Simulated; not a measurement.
## The valence band of KB3H8 as photoemission sees it

What would valence photoemission of KB3H8 look like, and what sets its shape?

Main program and level: unnamed code; DFT, r2SCAN, plane-wave PAW, default files, scalar-relativistic, in the first sound run; inputs show where later runs differ.

## (1) The structure

It takes space group Cmcm (No. 63, orthorhombic). The conventional cell has a = 7.426 Å, b = 8.081 Å, c = 8.196 Å, α = 90.00°, β = 90.00°, γ = 90.00°. Nearest to K lie 18 H at 2.91 to 3.29 Å and 7 B at 3.23 to 3.77 Å. B has 14 H at 1.21 to 3.61 Å and 2 B at 1.77 Å and 3 K at 3.39 to 3.77 Å nearest. B has 8 H at 1.21 to 2.59 Å and 2 B at 1.77 to 1.80 Å and 2 K at 3.23 to 3.29 Å nearest. Nearest to H lie 3 B at 1.21 to 2.57 Å and 7 H at 2.03 to 2.99 Å and 2 K at 2.91 to 3.00 Å. H has 1 B at 1.27 Å nearest. Nearest to H lie 3 B at 1.21 to 2.62 Å and 7 H at 1.94 to 2.99 Å and 1 K at 2.96 Å. Farther neighbours are not listed.

## (2) The base run

The base run gives the projected DOS, from which the spectra are built. The DOS is taken on a denser mesh than the density.

input.yaml reads:

```yaml
crystal:
  lattice:
    - [3.712815, -4.04043, 0.0]
    - [3.712815, 4.04043, 0.0]
    - [0.0, 0.0, 8.19595]
  atoms:
    - { symbol: K, position: [0.33002, 0.66998, 0.25] }
    - { symbol: K, position: [0.66998, 0.33002, 0.75] }
    - { symbol: B, position: [0.9107, 0.0893, 0.25] }
    - { symbol: B, position: [0.0893, 0.9107, 0.75] }
    - { symbol: B, position: [0.2787, 0.7213, 0.85961] }
    - { symbol: B, position: [0.7213, 0.2787, 0.35961] }
    - { symbol: B, position: [0.7213, 0.2787, 0.14039] }
    - { symbol: B, position: [0.2787, 0.7213, 0.64039] }
    - { symbol: H, position: [0.14493, 0.12893, 0.75] }
    - { symbol: H, position: [0.85507, 0.87107, 0.25] }
    - { symbol: H, position: [0.12893, 0.14493, 0.25] }
    - { symbol: H, position: [0.87107, 0.85507, 0.75] }
    - { symbol: H, position: [0.1356, 0.8644, 0.92314] }
    - { symbol: H, position: [0.8644, 0.1356, 0.42314] }
    - { symbol: H, position: [0.8644, 0.1356, 0.07686] }
    - { symbol: H, position: [0.1356, 0.8644, 0.57686] }
    - { symbol: H, position: [0.52231, 0.20131, 0.08919] }
    - { symbol: H, position: [0.47769, 0.79869, 0.58919] }
    - { symbol: H, position: [0.20131, 0.52231, 0.91081] }
    - { symbol: H, position: [0.79869, 0.47769, 0.41081] }
    - { symbol: H, position: [0.47769, 0.79869, 0.91081] }
    - { symbol: H, position: [0.52231, 0.20131, 0.41081] }
    - { symbol: H, position: [0.79869, 0.47769, 0.08919] }
    - { symbol: H, position: [0.20131, 0.52231, 0.58919] }
kpoints:
  mp_grid: { grid: [6, 6, 4] }
  band_path:
    path:
      - [[0.0, 0.0, 0.0], [-0.5, 0.5, 0.0], [-0.461102, 0.538898, 0.0]]
      - [[0.461102, 0.461102, 0.0], [0.0, 0.0, 0.0], [0.0, 0.0, 0.5], [0.461102, 0.461102, 0.5]]
      - [[-0.461102, 0.538898, 0.5], [-0.5, 0.5, 0.5], [-0.5, 0.5, 0.0]]
      - [[0.0, 0.0, 0.0], [0.0, 0.5, 0.0], [0.0, 0.5, 0.5]]
    npoints: 6
scf:
  occupations: { method: fermi_dirac, width: 0.05 }
  n_extra_bands: 40
hamiltonian:
  xc: r2scan
  pseudopotentials: { kind: paw }
output:
  forces: true
  stress: true
  dos:
    projected:
      site_lists:
        K1: [0, 1]
        B3: [2, 3]
        B5: [4, 5, 6, 7]
        H9: [8, 9, 10, 11]
        H13: [12, 13, 14, 15]
        H17: [16, 17, 18, 19, 20, 21, 22, 23]
    de: 0.05
    e_range: [-30, 12]
    nscf_kmesh: { grid: [10, 10, 6] }
  fatbands: true
```

Command:

```
$ dft run input.yaml --threads 2 --pin off --max-ram 4096MiB --backend cpu --events-out ev --progress --plain --runs-dir out
```

Numbers of over 12 decimals in the logs are rounded to 6 here.

The log of the run:

```text
scf.n_extra_bands = 40 over 26 filled bands (N_el = 52.0): the run solves 66 bands
Engine: dft, aarch64-unknown-linux-gnu
Pseudopotentials: kind: paw
Pseudopotential: K, paw, valence charge 9, recommended cutoff 500 eV (meta_gga), K.paw
Pseudopotential: B, paw, valence charge 3, recommended cutoff 500 eV (meta_gga), B.paw
Pseudopotential: H, paw, valence charge 1, recommended cutoff 500 eV (meta_gga), H.paw
Functional definition: r2SCAN
  parameter k0 = 0.174
  parameter k1 = 0.065
  parameter a1 = 4.9479
  exchange = r2scan_x(k0 = k0, k1 = k1, a1 = a1)
  correlation = r2scan_c
Crystal: 24 atoms, lattice volume = 245.901 Å³
Basis set: ecut = 500 eV, 6203 PW (Γ), exchange–correlation on 180×180×240 points (64 copies of the dense FFT grid, shifted against one another)
Bands: 66, of which v1, the nominal top of the filled ones, is band 26 counted from 1 (25 counted from 0)
Symmetry: 8 space group operations
Space group: Cmcm (ITA 63), of the structure as read, at distance tolerance 6.3e-5 Å
k-points: 39 of 144
Non-local potential: K, projectors of the file, l = 0: 3, l = 1: 2, l = 2: 2
Non-local potential: B, projectors of the file, l = 0: 2, l = 1: 2, l = 2: 1
Non-local potential: H, projectors of the file, l = 0: 2, l = 1: 1
PAW form: soft (Blöchl's): semilocal exchange-correlation on the pseudo side does not see the compensation charge
PAW frozen core: K, regenerated for the run's functional (the file was generated under x = pbe(κ = 0.804, μ = 0.219515), c = pbe(β = 0.066725))
PAW frozen core: B, regenerated for the run's functional (the file was generated under x = pbe(κ = 0.804, μ = 0.219515), c = pbe(β = 0.066725))
PAW one-centre angular grid: K, 302 points (default); XC on 160 Gauss nodes
PAW one-centre angular grid: B, 302 points (default); XC on 160 Gauss nodes
PAW one-centre angular grid: H, 302 points (default); XC on 160 Gauss nodes
Initial density: superposition of atomic densities (neutral atoms: chi_scale 0, normalization atom), corrected by the library's trained network
Initial wavefunctions: pseudopotential atomic-orbital guess
Functional: x = r2scan, c = r2scan; τ floored in thin density (d = 2e-4 eV/Å³)
SCF iter   1: F=—  HF=-4285.839706 eV  |F-HF|=—  |Δ(HF+E_count)|=         —  Δρ=4.59e-3  dr2=6.38e-2  dr2_τ=9.30e-1  ethr=1.77e-3  ⟨swp⟩=6.1  Hψ=13107  notcnv=0  defer=712
preconditioner: auto → Resta (q_TF=auto, 2.106 Å⁻¹)  ε∞=2.0  [insulator: Δε(μ)=6.145 eV  Ē_g=16.803 eV  σ=0.050 eV  W_gap=1.00  n_scr=36 (ndim 8)  ℏωp=16.4 eV  f_vac=0.021  D(μ)=0.00/eV (n_scr^D=0)  ε∞_Penn≈2.0]
SCF iter   2: F=—  HF=-4285.561361 eV  |F-HF|=—  |Δ(HF+E_count)|=   2.78e-1  Δρ=2.39e-3  dr2=1.19e-2  dr2_τ=3.66e-4  ethr=1.23e-4  ⟨swp⟩=2.0  Hψ=3946  notcnv=0  defer=1281
SCF iter   3: F=—  HF=-4285.561576 eV  |F-HF|=—  |Δ(HF+E_count)|=   2.15e-4  Δρ=5.34e-4  dr2=6.17e-4  dr2_τ=5.98e-5  ethr=2.29e-5  ⟨swp⟩=2.0  Hψ=2220  notcnv=0  defer=1281
SCF iter   4: F=—  HF=-4285.561651 eV  |F-HF|=—  |Δ(HF+E_count)|=   7.47e-5  Δρ=1.75e-4  dr2=8.08e-5  dr2_τ=6.01e-6  ethr=1.19e-6  ⟨swp⟩=2.0  Hψ=2001  notcnv=0  defer=1281
SCF iter   5: F=—  HF=-4285.561594 eV  |F-HF|=—  |Δ(HF+E_count)|=   5.74e-5  Δρ=4.93e-5  dr2=6.25e-6  dr2_τ=2.66e-7  ethr=1.55e-7  ⟨swp⟩=2.0  Hψ=1913  notcnv=0  defer=1281
SCF iter   6: F=—  HF=-4285.561599 eV  |F-HF|=—  |Δ(HF+E_count)|=   5.32e-6  Δρ=1.09e-5  dr2=4.09e-7  dr2_τ=4.92e-8  ethr=1.20e-8  ⟨swp⟩=2.0  Hψ=2229  notcnv=0  defer=1281
SCF iter   7: F=-4285.561599 eV  HF=-4285.561599 eV  |F-HF|=1.52e-8  |Δ(HF+E_count)|=   2.09e-7  Δρ=2.27e-6  dr2=1.51e-8  dr2_τ=1.41e-9  ethr=1.92e-10  ⟨swp⟩=14.6  Hψ=18216  notcnv=0
SCF 1 converged in 7 iterations: F = -4285.561599 eV  dr2 = 1.51e-8
  greatest PAW one-centre occupation: 0.989 electrons in one spin orbital (limit 2), on the K atom at site 1 (counted from 0), in its partial waves of l = 0
NSCF: frozen V_eff on 58 k-points
NSCF: frozen V_eff on 124 k-points
SCF converged after 7 iterations
Free energy (F): -4285.561599 eV
Harris-Foulkes:  -4285.561599 eV  (|F-HF|=1.52e-8)
Internal energy: -4285.561599 eV  (E = F + TS)
E sigma→0 (E₀):  -4285.561599 eV
Fermi energy:    2.005313 eV
--- Per-component energies (eV) ---
  E_band       = -437.873128
  E_kinetic    = 1024.464840
  E_local      = -2058.389432  (includes V_loc(G=0)·N_el)
  E_nonlocal   = 117.826273
  E_hartree    = 668.893529
  E_xc         = -602.542315
  E_vxc        = -826.625809  (∫ρ·V_xc dr)
  E_paw        = -2065.224954  (= ΣΔE_a)
  E_vpaw       = -78.908826  (= ΣTr[D̂ρ^β])
  E_aug_tail   = -0.007673  (compensation charges beyond the density's cutoff)
  E_vtau       = 45.979242  (kinetic-family band-sum trace: ∫τ·v_τ [+ j·A + Jᵃ·Aᵃ] dr)
  E_ewald      = -1370.078844
  E_core_change = -0.503022  (= ΣΔE_core)
  E_smearing   = -0.000000  (= −TS)
  E_closure    = -0.000000  (closes the sum)
  Σ components = -4285.561599   (vs F -4285.561599, Δ=0.00e0)
--- Forces (eV/Å), atoms counted from 1 ---
  atom   1  K      0.00000000    -0.05864682     0.00000000
  atom   2  K      0.00000000     0.05864682     0.00000000
  atom   3  B      0.00000000    -0.17990889     0.00000000
  atom   4  B      0.00000000     0.17990889     0.00000000
  atom   5  B     -0.00000000    -0.02989321     0.17138637
  atom   6  B     -0.00000000     0.02989321     0.17138637
  atom   7  B     -0.00000000     0.02989321    -0.17138637
  atom   8  B     -0.00000000    -0.02989321    -0.17138637
  atom   9  H     -0.09748039    -0.08802526     0.00000000
  atom  10  H      0.09748039     0.08802526     0.00000000
  atom  11  H     -0.09748039     0.08802526     0.00000000
  atom  12  H      0.09748039    -0.08802526     0.00000000
  atom  13  H      0.00000000    -0.09680305    -0.06311289
  atom  14  H      0.00000000     0.09680305    -0.06311289
  atom  15  H      0.00000000     0.09680305     0.06311289
  atom  16  H      0.00000000    -0.09680305     0.06311289
  atom  17  H      0.10079582    -0.03907319     0.04227655
  atom  18  H     -0.10079582     0.03907319     0.04227655
  atom  19  H      0.10079582     0.03907319    -0.04227655
  atom  20  H     -0.10079582    -0.03907319    -0.04227655
  atom  21  H     -0.10079582     0.03907319    -0.04227655
  atom  22  H      0.10079582    -0.03907319    -0.04227655
  atom  23  H     -0.10079582    -0.03907319     0.04227655
  atom  24  H      0.10079582     0.03907319     0.04227655
  max |Σ_I F_I| component: 6.94e-17 eV/Å
--- Stress (GPa, compression-positive) ---
       -1.301278       0.000000       0.000000
        0.000000      -1.140507       0.000000
        0.000000       0.000000      -0.854922
  P = ⅓ Tr σ = -1.0989 GPa (-10.989 kbar)
--- Band table (eV; the first three rows and the last of 39) ---
  k-point 0: bands = [... 22 lower, -1.9765, -1.7392, -1.4577, -1.3101, 5.4319, 5.8631, 5.9523, 6.4412, ... 36 higher]
  k-point 1: bands = [... 22 lower, -1.8448, -1.7012, -1.4941, -1.3839, 5.5235, 5.9628, 6.0039, 6.2731, ... 36 higher]
  k-point 2: bands = [... 22 lower, -1.5974, -1.5974, -1.5886, -1.5886, 5.8213, 5.8213, 6.1255, 6.1255, ... 36 higher]
  k-point 38: bands = [... 22 lower, -1.4836, -1.4836, -1.3305, -1.3305, 5.0913, 5.0913, 6.6386, 6.6386, ... 36 higher]
```

Elapsed: 2.8 min, on 2 threads of Arm Neoverse V1, shared host; peak memory 1.7 GiB; 5.6 min of CPU time.

Numbers from this step:

```
free energy                                    : -4285.5616 eV
Fermi energy                                   : 2.005 eV
symmetry operations                            : 8
pressure                                       : -1.099 GPa
gap on the k-mesh                              : 6.190 eV
zero of energy                                 : valence-band maximum
share of occupied states in no projected shell : 0.009 of the occupied states in the window
gap on the path                                : 6.190 eV
least direct gap on the path                   : 6.322 eV
valence top on path                            : 0 eV
```

Electronic bands along the path, in eV, zero at the valence-band maximum; v1 is the highest filled band, c1 the lowest empty one:

| point | v4 | v3 | v2 | v1 |
| --- | --- | --- | --- | --- |
| Γ | -0.88 | -0.64 | -0.36 | -0.21 |
| halfway | -0.84 | -0.56 | -0.39 | -0.08 |
| Y | -0.51 | -0.39 | -0.29 | 0.00 |
| halfway | -0.52 | -0.39 | -0.30 | 0.00 |
| C0 | -0.53 | -0.39 | -0.30 | -0.01 |
| jump to Σ0 | -0.53 | -0.39 | -0.30 | -0.01 |
| halfway | -0.67 | -0.51 | -0.47 | -0.39 |
| Γ | -0.88 | -0.64 | -0.36 | -0.21 |
| halfway | -0.75 | -0.60 | -0.40 | -0.28 |
| Z | -0.50 | -0.50 | -0.49 | -0.49 |
| halfway | -0.78 | -0.78 | -0.21 | -0.21 |
| A0 | -0.39 | -0.39 | -0.23 | -0.23 |
| jump to E0 | -0.39 | -0.39 | -0.23 | -0.23 |
| halfway | -0.39 | -0.39 | -0.23 | -0.23 |
| T | -0.39 | -0.39 | -0.23 | -0.23 |
| halfway | -0.47 | -0.38 | -0.28 | -0.09 |
| Y | -0.51 | -0.39 | -0.29 | 0.00 |
| jump to Γ | -0.88 | -0.64 | -0.36 | -0.21 |
| halfway | -0.81 | -0.57 | -0.37 | -0.30 |
| S | -0.72 | -0.51 | -0.43 | -0.32 |
| halfway | -0.76 | -0.65 | -0.28 | -0.23 |
| R | -0.76 | -0.76 | -0.17 | -0.17 |

Of the projections kept (K p, B s, B p, H s, not projected), the largest for each band there; the rest of the weight can lie on other orbitals:

| point | v4 | v3 | v2 | v1 |
| --- | --- | --- | --- | --- |
| Γ | H s 0.54 | B p 0.64 | B p 0.74 | H s 0.56 |
| Y | H s 0.54 | B p 0.61 | H s 0.53 | H s 0.53 |
| C0 | H s 0.53 | B p 0.61 | H s 0.52 | H s 0.53 |
| Σ0 | H s 0.53 | B p 0.61 | H s 0.52 | H s 0.53 |
| Γ | H s 0.54 | B p 0.64 | B p 0.74 | H s 0.56 |
| Z | B p 0.69 | B p 0.69 | H s 0.55 | H s 0.55 |

The DOS has structure finer than the step of the table below, so its rows give means over 1 eV, whole bins alone (the curve runs from -13.4 to 15.1 eV). Peaks (eV: height): total -11.9: 117, -9.7: 20.0, -1.8: 16.1, 11.2: 15.4; B 2p -2.2: 8.06, -1.8: 8.17, -0.7: 6.37, -0.2: 8.18; H 1s -9.7: 6.64, -2.2: 6.92, -1.8: 7.14, -0.2: 6.47; K 3p -11.9: 115; B 2s -9.7: 9.72, -6.4: 2.85, -5.2: 3.88.

* holds the states left over by the projection beside any projected weight of its own. The DOS by E, zero at the valence-band maximum; means over each step; values in states/eV/cell:

| E (eV) | total | B 2p | H 1s | K 3p | B 2s | K 4p* | K 4s |
| --- | --- | --- | --- | --- | --- | --- | --- |
| -12 | 12.0 | 0.0738 | 0.0792 | 11.8 | 0.0351 | 0.00134 | 0.00737 |
| -11 | 0 | 0 | 0 | 0 | 0 | 0 | 0 |
| -10 | 4.00 | 0.571 | 1.34 | 0 | 1.92 | 0.127 | 0.0417 |
| -9 | 0 | 0 | 0 | 0 | 0 | 0 | 0 |
| -8 | 0 | 0 | 0 | 0 | 0 | 0 | 0 |
| -7 | 1.04 | 0.334 | 0.425 | 0 | 0.240 | 0.0374 | 0.00280 |
| -6 | 2.97 | 0.938 | 1.26 | 0 | 0.694 | 0.0730 | 0.00944 |
| -5 | 3.99 | 1.05 | 1.68 | 0 | 1.16 | 0.0776 | 0.0276 |
| -4 | 0.127 | 0.0776 | 0.0432 | 0 | 8.6e-5 | 0.00567 | 1.6e-4 |
| -3 | 3.88 | 2.39 | 1.37 | 0 | 0.0147 | 0.0838 | 0.0187 |
| -2 | 8.12 | 4.15 | 3.52 | 0 | 0.275 | 0.121 | 0.0544 |
| -1 | 7.12 | 3.54 | 3.47 | 0 | 0.0626 | 0.0487 | 0.00397 |
| 0 | 4.75 | 2.73 | 1.92 | 0 | 0.0582 | 0.0321 | 0.00699 |
| 1 | 0 | 0 | 0 | 0 | 0 | 0 | 0 |
| 2 | 0 | 0 | 0 | 0 | 0 | 0 | 0 |
| 3 | 0 | 0 | 0 | 0 | 0 | 0 | 0 |
| 4 | 0 | 0 | 0 | 0 | 0 | 0 | 0 |
| 5 | 0 | 0 | 0 | 0 | 0 | 0 | 0 |
| 6 | 0.770 | 0.199 | 0.236 | 0 | 0.0606 | 0.107 | 0.167 |
| 7 | 6.65 | 2.15 | 1.40 | 0 | 0.659 | 1.36 | 1.08 |
| 8 | 8.22 | 2.30 | 1.74 | 0 | 0.497 | 2.88 | 0.802 |
| 9 | 8.53 | 1.28 | 1.24 | 0 | 0.520 | 4.95 | 0.543 |
| 10 | 9.14 | 0.992 | 0.736 | 0 | 0.302 | 6.91 | 0.198 |
| 11 | 9.76 | 1.18 | 0.987 | 0 | 0.458 | 6.99 | 0.153 |
| 12 | 7.96 | 1.25 | 1.15 | 0 | 0.341 | 5.13 | 0.0948 |
| 13 | 7.57 | 1.28 | 1.19 | 0 | 0.451 | 4.59 | 0.0604 |
| 14 | 5.97 | 0.937 | 1.00 | 0 | 0.411 | 3.53 | 0.0949 |

This run's widths, added to any smearing of the DOS itself: Gaussian 0.2 eV, Lorentzian 0.1 eV plus 0.05 an eV of depth. Table of intensity by binding energy, zero at the valence-band maximum; values in % of the maximum within 13 eV:

| binding energy (eV) | 21.2 eV | 40.8 eV | 150 eV | 1486.7 eV | 5414.7 eV |
| --- | --- | --- | --- | --- | --- |
| -1 | 1.34 | 1.38 | 0.172 | 0.0960 | 0.103 |
| 0 | 22.5 | 22.1 | 1.38 | 0.234 | 0.255 |
| 1 | 66.4 | 63.3 | 3.74 | 0.481 | 0.510 |
| 2 | 78.5 | 78.8 | 5.51 | 1.17 | 1.65 |
| 3 | 45.1 | 45.6 | 2.84 | 0.484 | 0.601 |
| 4 | 4.57 | 5.17 | 0.727 | 0.377 | 0.457 |
| 5 | 32.4 | 41.3 | 6.59 | 2.95 | 4.25 |
| 6 | 15.8 | 19.4 | 3.07 | 1.46 | 1.97 |
| 7 | 7.39 | 9.28 | 1.81 | 1.05 | 1.30 |
| 8 | 2.01 | 3.01 | 1.29 | 1.03 | 1.13 |
| 9 | 4.35 | 7.23 | 2.83 | 2.13 | 2.44 |
| 10 | 19.5 | 32.1 | 9.80 | 6.47 | 7.98 |
| 11 | - | 8.05 | 14.7 | 14.4 | 14.5 |
| 12 | - | 34.8 | 92.8 | 92.8 | 92.8 |
| 13 | - | 4.10 | 9.87 | 9.83 | 9.84 |

Maxima picked by a test of local sharpness, so broad peaks and shoulders can be missing; peaks within 0.45 eV of a curve's cut are left out. Valence peaks, by row:

| photon energy (eV) | binding energy (eV) | height (% of the maximum within 13 eV) | main shell | its share (%) |
| --- | --- | --- | --- | --- |
| 21.2 | 9.795 | 26.75 | H 1s | 52 |
| 21.2 | 6.395 | 38.09 | H 1s | 55.93 |
| 21.2 | 5.195 | 40.31 | H 1s | 56.97 |
| 21.2 | 3.045 | 45.85 | B 2p | 54.87 |
| 21.2 | 1.845 | 84.97 | H 1s | 52.86 |
| 21.2 | 0.3445 | 100 | B 2p | 51.14 |
| 40.8 | 11.89 | 37.55 | K 3p | 92.93 |
| 40.8 | 9.795 | 43.39 | B 2s | 60.38 |
| 40.8 | 6.395 | 46.44 | H 1s | 36.3 |
| 40.8 | 5.145 | 51.38 | B 2s | 40.11 |
| 40.8 | 3.045 | 46.36 | B 2p | 63.28 |
| 40.8 | 1.845 | 85.18 | B 2p | 52.79 |
| 40.8 | 0.3445 | 100 | B 2p | 59.64 |
| 150 | 11.89 | 100 | K 3p | 99.6 |
| 150 | 9.795 | 11.56 | B 2s | 67.65 |
| 150 | 6.395 | 6.819 | B 2s | 69.01 |
| 150 | 5.145 | 8.138 | B 2s | 75.61 |
| 150 | 1.845 | 5.9 | B 2p | 40.55 |
| 150 | 0.3445 | 6.059 | B 2p | 52.37 |
| 1487 | 11.89 | 100 | K 3p | 99.83 |
| 1487 | 9.845 | 6.988 | B 2s | 55.61 |
| 5415 | 11.89 | 100 | K 3p | 99.72 |
| 5415 | 9.795 | 9.027 | B 2s | 65.6 |
| 5415 | 6.395 | 4.191 | B 2s | 84.99 |
| 5415 | 5.195 | 5.25 | B 2s | 88.6 |

The intensity has structure finer than the step of the table below, so its rows give means over 0.5 eV, whole bins alone (the curve runs from -13.4 to 1.38 eV). Peaks (eV: height): B K -6.42: 22.7, -3.02: 48.8, -1.82: 73.8, -0.32: 98.3; B K, E along x -3.02: 134, -0.82: 150; B K, E along y -5.12: 55.8, -1.82: 154; B K, E along z -6.42: 58.7, -2.12: 49.6, -0.42: 182.

Shapes are the site's partial DOS without matrix elements, which overweights lines from ligand s bands. Intensity against emission energy less the core level's binding energy, zero at the valence-band maximum; means over each step; values in % of the unpolarised maximum:

| emission energy less the core level's binding energy (eV) | B K | B K, E along x | B K, E along y | B K, E along z |
| --- | --- | --- | --- | --- |
| -13.0 | 0.231 | 0.107 | 0.335 | 0.251 |
| -12.5 | 0.450 | 0.219 | 0.625 | 0.506 |
| -12.0 | 1.03 | 0.526 | 1.37 | 1.20 |
| -11.5 | 0.821 | 0.342 | 1.21 | 0.911 |
| -11.0 | 0.753 | 0.163 | 1.37 | 0.723 |
| -10.5 | 1.64 | 0.137 | 3.37 | 1.41 |
| -10.0 | 5.96 | 0.162 | 12.9 | 4.84 |
| -9.5 | 5.29 | 0.164 | 11.3 | 4.40 |
| -9.0 | 1.53 | 0.161 | 2.94 | 1.47 |
| -8.5 | 0.884 | 0.182 | 1.35 | 1.11 |
| -8.0 | 0.909 | 0.215 | 1.03 | 1.48 |
| -7.5 | 1.45 | 0.267 | 1.17 | 2.93 |
| -7.0 | 4.68 | 0.366 | 2.37 | 11.3 |
| -6.5 | 18.3 | 0.614 | 7.28 | 47.2 |
| -6.0 | 9.86 | 0.680 | 6.70 | 22.2 |
| -5.5 | 10.7 | 1.24 | 26.2 | 4.71 |
| -5.0 | 15.3 | 1.92 | 41.4 | 2.50 |
| -4.5 | 3.98 | 2.32 | 8.35 | 1.27 |
| -4.0 | 3.52 | 6.51 | 3.00 | 1.04 |
| -3.5 | 17.2 | 46.2 | 3.82 | 1.49 |
| -3.0 | 40.6 | 110 | 8.70 | 3.14 |
| -2.5 | 29.0 | 29.2 | 40.6 | 17.2 |
| -2.0 | 66.7 | 17.3 | 135 | 47.5 |
| -1.5 | 35.7 | 33.3 | 55.5 | 18.2 |
| -1.0 | 50.4 | 114 | 12.8 | 24.9 |
| -0.5 | 87.8 | 105 | 18.8 | 139 |
| 0.0 | 28.7 | 41.4 | 4.34 | 40.3 |
| 0.5 | 1.90 | 2.57 | 0.880 | 2.26 |
| 1.0 | 0.877 | 1.14 | 0.555 | 0.937 |

Sums over each group's atoms; left-over states aren't shared out by site. Site centres, by row:

| group | element | shell | occupied states | centre of occupied part (eV) | centre up to the window's top (eV) |
| --- | --- | --- | --- | --- | --- |
| K1 | K | 4s | 0.1731 | -5.173 | 7.862 |
| K1 | K | 3p | 11.8 | -11.9 | -11.9 |
| B3 | B | 2s | 1.482 | -7.418 | 1.662 |
| B3 | B | 2p | 5.017 | -3.146 | 2.914 |
| B5 | B | 2s | 2.978 | -6.994 | 1.085 |
| B5 | B | 2p | 10.84 | -2.196 | 2.972 |
| H9 | H | 1s | 3.955 | -2.984 | 2.114 |
| H13 | H | 1s | 3.264 | -4.771 | 2.053 |
| H17 | H | 1s | 7.878 | -2.663 | 2.405 |

The spectra weight each projected shell by its atomic cross section (Dirac–Hartree–Slater) and angular factor, for linear light with the analyser at 30° from the polarisation. Broadening, on top of any smearing of the DOS itself: a Gaussian of 0.2 eV and a Lorentzian of 0.1 eV plus 0.05 times the binding energy (full widths), Fermi edge at 77 K. Curves are cut 10 eV under the photon energy, above any shell that the free atom's threshold puts out of reach, or at the lower edge of the window: 10.9 eV at 21.2 eV, 13.4 eV at 40.8 eV, 13.4 eV at 150 eV, 13.4 eV at 1486.7 eV and 13.4 eV at 5414.7 eV. A star in tables and legends marks shells that hold the states left over by the projection (0.9 % of the filled ones), a stand-in for orbitals that the files don't project on. Dipole terms alone, which is rough above 3 keV; no background, satellites or final-state effects.

How the area divides among the shells (%):

| shell | 21.2 eV | 40.8 eV | 150 eV | 1486.7 eV | 5414.7 eV |
| --- | --- | --- | --- | --- | --- |
| B 2s | 6.6 | 16.8 | 12.5 | 7.5 | 10.8 |
| B 2p | 40.5 | 38.4 | 5.1 | 0.2 | 0.1 |
| H 1s | 52.8 | 34.0 | 4.7 | 0.5 | 0.5 |
| K 3p | 0.0 | 10.8 | 77.5 | 91.4 | 87.9 |

At this level the gap is 6.19 eV on the path.

[end of part 1 of 3]

[Logs are printed without paths, hosts, clocks, repeated set-up lines and the standing remarks that a program may print on its own settings, such as how far it seeks lower states.]

[Hosts, paths, dates, database ids (printed as entryN), source tags and the programs' standing remarks are cut or masked in the printed files.]

[Maps of the electrostatic potential energy from the program leave out the sawtooth potential of an applied field or a dipole correction, so their vacuum need not be flat; work functions include it.]

[Peak lists hold at most the 14 tallest peaks of each spectrum; further lines can be left out.]
